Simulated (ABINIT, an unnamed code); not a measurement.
## Converging GW for SrTaNO2 (Pmm2) in ABINIT

What does each rung of G0W0 on SrTaNO2 (Pmm2) cost, and what does it buy?

Main program and level: ABINIT 10.8.3; LDA and many-body steps on it, plane waves.

### 1. Set-up

Symmetry: Pmm2, No. 25, orthorhombic system. Conventional cell: a = 4.055 Å, b = 4.098 Å, c = 4.076 Å, α = 90.00°, β = 90.00°, γ = 90.00°. Sr has 4 N at 2.81 to 2.94 Å and 8 O at 2.88 to 2.89 Å nearest. Ta has 4 O at 1.98 to 2.09 Å and 2 N at 2.05 Å nearest. N has 2 Ta at 2.05 Å and 4 Sr at 2.81 to 2.94 Å nearest. Nearest to O lie 2 Ta at 2.03 Å and 4 Sr at 2.89 Å. O has 2 Ta at 1.98 to 2.09 Å and 4 Sr at 2.88 Å nearest. Farther neighbours and most contacts between anions are not listed.

The cell and positions are those that the Materials Project relaxed with its own functionals (PBE, PBE+U or r2SCAN), kept fixed. Spin-orbit coupling is left out unless a step names it.

### 2. Empty states on the mesh, 2×2×2 mesh, 142 bands

This step: ABINIT 10.8.3; DFT, LDA, plane waves, norm-conserving pseudopotentials.

The sums over transitions need many empty states on a uniform mesh; this step solves for them.

run.abi

```
acell 3*1.0 Angstrom
rprim 
  4.055456000000 0.000000000000 0.000000000000
  0.000000000000 4.097852000000 0.000000000000
  0.000000000000 0.000000000000 4.075672000000
ntypat 4
znucl 38 73 7 8
natom 5
typat 1 2 3 4 4
xred 
  0.000000000000 0.000000000000 0.004458000000
  0.500000000000 0.500000000000 0.511321000000
  0.500000000000 0.000000000000 0.481143000000
  0.000000000000 0.500000000000 0.504843000000
  0.500000000000 0.500000000000 0.998236000000
pp_dirpath "pseudos"
pseudos "Sr.upf, Ta.upf, N.upf, O.upf"
ecut 36
ngkpt 2 2 2
nshiftk 1
shiftk 0 0 0
kptopt 1
chksymbreak 0
iscf -2
irdden 1
istwfk *1
nband 142
nbdbuf 12
tolwfr 1e-09
nstep 60
prtvol 0
indata_prefix "in"
outdata_prefix "out"
tmpdata_prefix "tmp"
```

The run is started by

```sh
OMP_NUM_THREADS=1 mpirun -n 4 abinit run.abi > log
```

Numbers of over 12 decimals in the logs are rounded to 6 here.

Output:

```text
.Version 10.8.3 of ABINIT. v10.8.2 released Aug 2026.

 Symmetries : space group Pm m 2 (# 25); Bravais oP (primitive ortho.)
[... echo of the input left out ...]
== DATASET  1 ==================================================================
-   mpi_nproc: 4, omp_nthreads: 1 (-1 if OMP is not activated)

--- !DatasetInfo
iteration_state: {dtset: 1, }
dimensions: {natom: 5, nkpt: 8, mband: 142, nsppol: 1, nspinor: 1, nspden: 1, mpw: 4732, }
cutoff_energies: {ecut:  36.0, pawecutdg:  -1.0, }
[...]
2.74345    2.75058    2.77445    2.84993    2.86223    2.86473    2.87000    2.87848
   2.88061    2.88540    2.88989    2.89321    2.89355    2.90010    2.90685    2.90707
   2.92537    2.97620    3.03206    3.04641    3.07385    3.09102
 prteigrs : prtvol=0 or 1, do not print more k-points.

== END DATASET(S) ==============================================================
================================================================================

 -outvars: echo values of variables after computation  --------
            nband         142
             nkpt           8
          spgroup          25
 [... the other variables as echoed above ...]

 Calculation completed.
```

The job ended after 56 s (4 MPI ranks of Arm Neoverse V2, shared host; peak memory 0.39 GiB; 3.7 min of CPU time).

Numbers from this step:

- gap: 0.7105 eV
- k of the valence top: 0, 0, 0.5
- k of the conduction bottom: 0, 0, 0
- least direct gap: 0.9023 eV
- k points computed: 8
- lowest point of the top converged band, above the valence top: 68.1749 eV

On this mesh the gap is 0.710 eV.

The density comes from a self-consistent run that is not shown.

### 3. Screening, 2×2×2 mesh, 33 bands, screening to 62.6 eV

The RPA dielectric matrix is built and inverted for each q.

This step: RPA screening on LDA, plane waves, norm-conserving pseudopotentials.

Edit run.abi of step 2 so:

```diff
@@ -23,10 +23,11 @@
 chksymbreak 0
-iscf -2
-irdden 1
 istwfk *1
-nband 142
-nbdbuf 12
-tolwfr 1e-09
-nstep 60
-prtvol 0
+occopt 1
+irdwfk 1
+optdriver 3
+nband 33
+ecuteps 2.3
+inclvkb 2
+awtr 1
+symchi 1
 indata_prefix "in"
```

Output:

```text
.Version 10.8.3 of ABINIT. v10.8.2 released Aug 2026.

 Symmetries : space group Pm m 2 (# 25); Bravais oP (primitive ortho.)
[... echo of the input left out ...]
== DATASET  1 ==================================================================
-   mpi_nproc: 4, omp_nthreads: 1 (-1 if OMP is not activated)

--- !DatasetInfo
iteration_state: {dtset: 1, }
dimensions: {natom: 5, nkpt: 8, mband: 33, nsppol: 1, nspinor: 1, nspden: 1, mpw: 4732, }
cutoff_energies: {ecut:  36.0, pawecutdg:  -1.0, }
electrons: {nelect:   4.00000000E+01, charge:   0.00000000E+00, occopt:   1.00000000E+00, tsmear:   1.00000000E-02, }

 SCREENING: Calculation of the susceptibility and dielectric matrices

 Based on a program developped by R.W. Godby, V. Olevano, G. Onida, and L. Reining.
 Incorporated in ABINIT by V. Olevano, G.-M. Rignanese, and M. Torrent.
.Using double precision arithmetic ; gwpc =  8

[... cell and pseudopotentials left out ...]
--------------------------------------------------------------------------------

 ==== K-mesh for the wavefunctions ====
 Number of points in the irreducible wedge :     8
[... list of points left out ...]
 Together with  4 symmetry operations and time-reversal symmetry
 yields     8 points in the full Brillouin Zone.

 ==== Q-mesh for the screening function ====
 Number of points in the irreducible wedge :     8
[... list of points left out ...]
 Together with  4 symmetry operations and time-reversal symmetry
 yields     8 points in the full Brillouin Zone.

 setmesh: FFT mesh size selected  =    25x   25x   25
          total number of points  =        15625

 vcoul_init : cutoff-mode = AUXILIARY_FUNCTION
 q-points for optical limit:   1
     1)      0.000010    0.000020    0.000030

- screening: taking advantage of time-reversal symmetry
- Maximum band index for partially occupied states nbvw = 20
- Remaining bands to be divided among processors   nbcw = 13
- Number of bands treated by each node ~3

 Number of electrons calculated from density =   40.0000; Expected =   40.0000
 average of density, n =  0.087512
 r_s =    1.3973
 omega_plasma =   28.5358 [eV]

 calculating chi0 at frequencies [eV] :
  1    0.000000E+00    0.000000E+00
  2    0.000000E+00    2.853578E+01

--------------------------------------------------------------------------------
  q-point number  1        q = ( 0.000000, 0.000000, 0.000000) [r.l.u.]
--------------------------------------------------------------------------------
[... chi0 elements left out ...]
 For q-point:  0.000010 0.000020 0.000030
  dielectric constant =  23.8039
  dielectric constant without local fields =  27.3359

  Average fulfillment of the sum rule on Im[epsilon] for q-point    1 :     19.80  [%]
[... wings left out ...]
  q-point number  2        q = ( 0.500000, 0.000000, 0.000000) [r.l.u.]
--------------------------------------------------------------------------------
[... chi0 elements left out ...]
  Average fulfillment of the sum rule on Im[epsilon] for q-point    2 :     32.98  [%]

 [... 6 further q-points ...]
```

It took 6.3 s on 4 MPI ranks; peak memory 0.54 GiB; 25 s of CPU time.

This step gave:

```
ε∞ with local fields, on this mesh, along the program's q direction : 23.80
the same without local fields                                       : 27.34
plasma frequency                                                    : 28.54 eV
plane waves in the screening matrix                                 : 81
```

Local fields lower ε∞ by 13 %. On a Γ-centred mesh this coarse the value itself is usually too large, while a short band sum pulls it down.

### 4. 33 bands, 62.6 eV

The self-energy is evaluated for the states that the input lists, and the levels follow from it, in one-shot runs by the linearised quasiparticle equation.

This step: G0W0 on LDA, plane waves, norm-conserving pseudopotentials.

Edit run.abi of step 3 so:

```diff
@@ -26,8 +26,17 @@
 irdwfk 1
-optdriver 3
+optdriver 4
 nband 33
+gwcalctyp 0
+ecutsigx 36
+symsigma 1
+nkptgw 2
+kptgw 
+  0.0000000000 0.0000000000 0.5000000000
+  0.0000000000 0.0000000000 0.0000000000
+bdgw 
+  19 22
+  19 22
 ecuteps 2.3
-inclvkb 2
-awtr 1
-symchi 1
+irdscr 1
+ppmodel 1
 indata_prefix "in"
```

Output:

```text
.Version 10.8.3 of ABINIT. v10.8.2 released Aug 2026.

 Symmetries : space group Pm m 2 (# 25); Bravais oP (primitive ortho.)
[... echo of the input left out ...]
== DATASET  1 ==================================================================
-   mpi_nproc: 4, omp_nthreads: 1 (-1 if OMP is not activated)

--- !DatasetInfo
iteration_state: {dtset: 1, }
dimensions: {natom: 5, nkpt: 8, mband: 33, nsppol: 1, nspinor: 1, nspden: 1, mpw: 4732, }
cutoff_energies: {ecut:  36.0, pawecutdg:  -1.0, }
electrons: {nelect:   4.00000000E+01, charge:   0.00000000E+00, occopt:   1.00000000E+00, tsmear:   1.00000000E-02, }

 SIGMA: Calculation of the GW corrections

 Based on a program developped by R.W. Godby, V. Olevano, G. Onida, and L. Reining.
 Incorporated in ABINIT by V. Olevano, G.-M. Rignanese, and M. Torrent.
.Using double precision arithmetic ; gwpc =  8

[... cell and pseudopotentials left out ...]
--------------------------------------------------------------------------------

 ==== K-mesh for the wavefunctions ====
 Number of points in the irreducible wedge :     8
[... list of points left out ...]
 Together with  4 symmetry operations and time-reversal symmetry
 yields     8 points in the full Brillouin Zone.

 ==== Q-mesh for screening function ====
 Number of points in the irreducible wedge :     8
[... list of points left out ...]
 Together with  4 symmetry operations and time-reversal symmetry
 yields     8 points in the full Brillouin Zone.

 vcoul_init : cutoff-mode = AUXILIARY_FUNCTION
 q-points for optical limit:   1
     1)      0.000010    0.000020    0.000030
 setmesh: FFT mesh size selected  =    45x   45x   45
          total number of points  =        91125

 Number of electrons calculated from density =   40.0000; Expected =   40.0000
 average of density, n =  0.087512
 r_s =    1.3973
 omega_plasma =   28.5358 [eV]

 === KS Band Gaps ===
  >>>> For spin  1
   Minimum direct gap =   0.9024 [eV], located at k-point      :   0.0000  0.0000  0.0000
   Fundamental gap    =   0.7104 [eV], Top of valence bands at :   0.0000  0.0000  0.5000
                                       Bottom of conduction at :   0.0000  0.0000  0.0000
 SIGMA fundamental parameters:
 PLASMON POLE MODEL  1
 number of plane-waves for SigmaX                 4729
 number of plane-waves for SigmaC and W             81
 number of plane-waves for wavefunctions          4729
 number of bands                                    33
 number of independent spin polarizations            1
 number of spinorial components                      1
 number of k-points in IBZ                           8
 number of q-points in IBZ                           8
 number of symmetry operations                       4
 number of k-points in BZ                            8
 number of q-points in BZ                            8
 number of frequencies for dSigma/dE                 9
 frequency step for dSigma/dE [eV]                0.25
 number of omega for Sigma on real axis              0
 max omega for Sigma on real axis  [eV]           0.00
 zcut for avoiding poles [eV]                     0.10

 EPSILON^-1 parameters (SCR file):
 dimension of the eps^-1 matrix on file             81
 dimension of the eps^-1 matrix used                81
 number of plane-waves for wavefunctions          4729
 number of bands                                    33
 number of q-points in IBZ                           8
 number of frequencies                               2
 number of real frequencies                          1
 number of imag frequencies                          1

 matrix elements of self-energy operator (all in [eV])

 Perturbative Calculation

--- !SelfEnergy_ee
iteration_state: {dtset: 1, }
kpoint     : [   0.000,    0.000,    0.500, ]
spin       : 1
KS_gap     :    1.137
QP_gap     :    2.367
Delta_QP_KS:    1.230
data: !SigmaeeData |
     Band     E0 <VxcDFT>   SigX SigC(E0)      Z dSigC/dE  Sig(E)    E-E0       E
       19   7.064 -16.062 -19.457   4.571   0.762  -0.312 -15.165   0.896   7.960
       20   7.802 -18.075 -21.819   5.082   0.766  -0.306 -17.051   1.024   8.826
       21   8.939 -14.907  -8.894  -3.225   0.808  -0.237 -12.653   2.254  11.193
       22  11.146 -17.463 -11.069  -3.504   0.780  -0.283 -15.210   2.253  13.399

--- !SelfEnergy_ee
iteration_state: {dtset: 1, }
kpoint     : [   0.000,    0.000,    0.000, ]
spin       : 1
KS_gap     :    0.902
QP_gap     :    1.949
Delta_QP_KS:    1.046
data: !SigmaeeData |
     Band     E0 <VxcDFT>   SigX SigC(E0)      Z dSigC/dE  Sig(E)    E-E0       E
       19   7.595 -16.259 -19.414   4.414   0.763  -0.311 -15.298   0.960   8.555
       20   7.610 -17.146 -20.092   4.395   0.776  -0.289 -16.023   1.124   8.734
       21   8.513 -14.565  -8.585  -3.299   0.810  -0.235 -12.395   2.170  10.683
       22   8.638 -14.463  -8.612  -3.150   0.812  -0.231 -12.269   2.194  10.832

== END DATASET(S) ==============================================================
================================================================================

 -outvars: echo values of variables after computation  --------
           etotal      0.0000000000E+00
            nband          33
             nkpt           8
          spgroup          25
 [... the other variables as echoed above ...]

 Calculation completed.
```

The job ended after 3.9 s (4 MPI ranks; peak memory 0.49 GiB; 15 s of CPU time).

Numbers from this step:

* G0W0 gap on the points computed: 1.857 eV
* starting gap on the mesh: 0.7105 eV
* k of the valence top: 0, 0, 0.5
* k of the conduction bottom: 0, 0, 0
* Z at the valence top: 0.766
* Z at the conduction bottom: 0.81
* least direct G0W0 gap on the computed points: 1.949 eV

The gap on the mesh goes from 0.71 eV to 1.86 eV, a correction of +1.15 eV.

### 5. Screening, 2×2×2 mesh, 64 bands, screening to 114.3 eV

This step: RPA screening on LDA, plane waves, norm-conserving pseudopotentials.

Edit run.abi of step 4 so:

```diff
@@ -26,17 +26,8 @@
 irdwfk 1
-optdriver 4
-nband 33
-gwcalctyp 0
-ecutsigx 36
-symsigma 1
-nkptgw 2
-kptgw 
-  0.0000000000 0.0000000000 0.5000000000
-  0.0000000000 0.0000000000 0.0000000000
-bdgw 
-  19 22
-  19 22
-ecuteps 2.3
-irdscr 1
-ppmodel 1
+optdriver 3
+nband 64
+ecuteps 4.2
+inclvkb 2
+awtr 1
+symchi 1
 indata_prefix "in"
```

Output:

```text
.Version 10.8.3 of ABINIT. v10.8.2 released Aug 2026.

 Symmetries : space group Pm m 2 (# 25); Bravais oP (primitive ortho.)
[... echo of the input left out ...]
== DATASET  1 ==================================================================
-   mpi_nproc: 4, omp_nthreads: 1 (-1 if OMP is not activated)

--- !DatasetInfo
iteration_state: {dtset: 1, }
dimensions: {natom: 5, nkpt: 8, mband: 64, nsppol: 1, nspinor: 1, nspden: 1, mpw: 4732, }
cutoff_energies: {ecut:  36.0, pawecutdg:  -1.0, }
electrons: {nelect:   4.00000000E+01, charge:   0.00000000E+00, occopt:   1.00000000E+00, tsmear:   1.00000000E-02, }

 SCREENING: Calculation of the susceptibility and dielectric matrices

 Based on a program developped by R.W. Godby, V. Olevano, G. Onida, and L. Reining.
 Incorporated in ABINIT by V. Olevano, G.-M. Rignanese, and M. Torrent.
.Using double precision arithmetic ; gwpc =  8

[... cell and pseudopotentials left out ...]
--------------------------------------------------------------------------------

 ==== K-mesh for the wavefunctions ====
 Number of points in the irreducible wedge :     8
[... list of points left out ...]
 Together with  4 symmetry operations and time-reversal symmetry
 yields     8 points in the full Brillouin Zone.

 ==== Q-mesh for the screening function ====
 Number of points in the irreducible wedge :     8
[... list of points left out ...]
 Together with  4 symmetry operations and time-reversal symmetry
 yields     8 points in the full Brillouin Zone.

 setmesh: FFT mesh size selected  =    27x   27x   27
          total number of points  =        19683

 vcoul_init : cutoff-mode = AUXILIARY_FUNCTION
 q-points for optical limit:   1
     1)      0.000010    0.000020    0.000030

- screening: taking advantage of time-reversal symmetry
- Maximum band index for partially occupied states nbvw = 20
- Remaining bands to be divided among processors   nbcw = 44
- Number of bands treated by each node ~11

 Number of electrons calculated from density =   40.0000; Expected =   40.0000
 average of density, n =  0.087512
 r_s =    1.3973
 omega_plasma =   28.5358 [eV]

 calculating chi0 at frequencies [eV] :
  1    0.000000E+00    0.000000E+00
  2    0.000000E+00    2.853578E+01

--------------------------------------------------------------------------------
  q-point number  1        q = ( 0.000000, 0.000000, 0.000000) [r.l.u.]
--------------------------------------------------------------------------------
[... chi0 elements left out ...]
 For q-point:  0.000010 0.000020 0.000030
  dielectric constant =  24.3706
  dielectric constant without local fields =  27.7334

  Average fulfillment of the sum rule on Im[epsilon] for q-point    1 :     47.30  [%]
[... wings left out ...]
  q-point number  2        q = ( 0.500000, 0.000000, 0.000000) [r.l.u.]
--------------------------------------------------------------------------------
[... chi0 elements left out ...]
  Average fulfillment of the sum rule on Im[epsilon] for q-point    2 :     60.16  [%]

 [... 6 further q-points ...]
```

Elapsed: 13 s, on 4 MPI ranks; peak memory 0.81 GiB.

Numbers from this step:

* ε∞ with local fields, on this mesh, along the program's q direction: 24.37
* the same without local fields: 27.73
* plasma frequency: 28.54 eV
* plane waves in the screening matrix: 179

(Part 1 of 2 ends here.)

[Paths, hosts, dates, memory and timing lines, banners, echoed tables and standing remarks are left out of the program output.]

[Logs are printed without paths, hosts, clocks, repeated set-up lines and the standing remarks that a program may print on its own settings, such as how far it seeks lower states.]

[Runs of the session that timed out or met a known fault of the program may be left out.]

[Hosts, paths, dates, database ids (printed as entryN), source tags and the programs' standing remarks are cut or masked in the printed files.]

[G0W0 gaps are taken among the corrected bands and points alone; a level outside them can change the order at an edge.]

[Where the unnamed code stands beside ABINIT at settings called matched, ABINIT's density can come from a denser mesh and the files from another edition; pairs whose starting gaps differed by over 0.03 eV were left out, so agreement reads better than it is.]
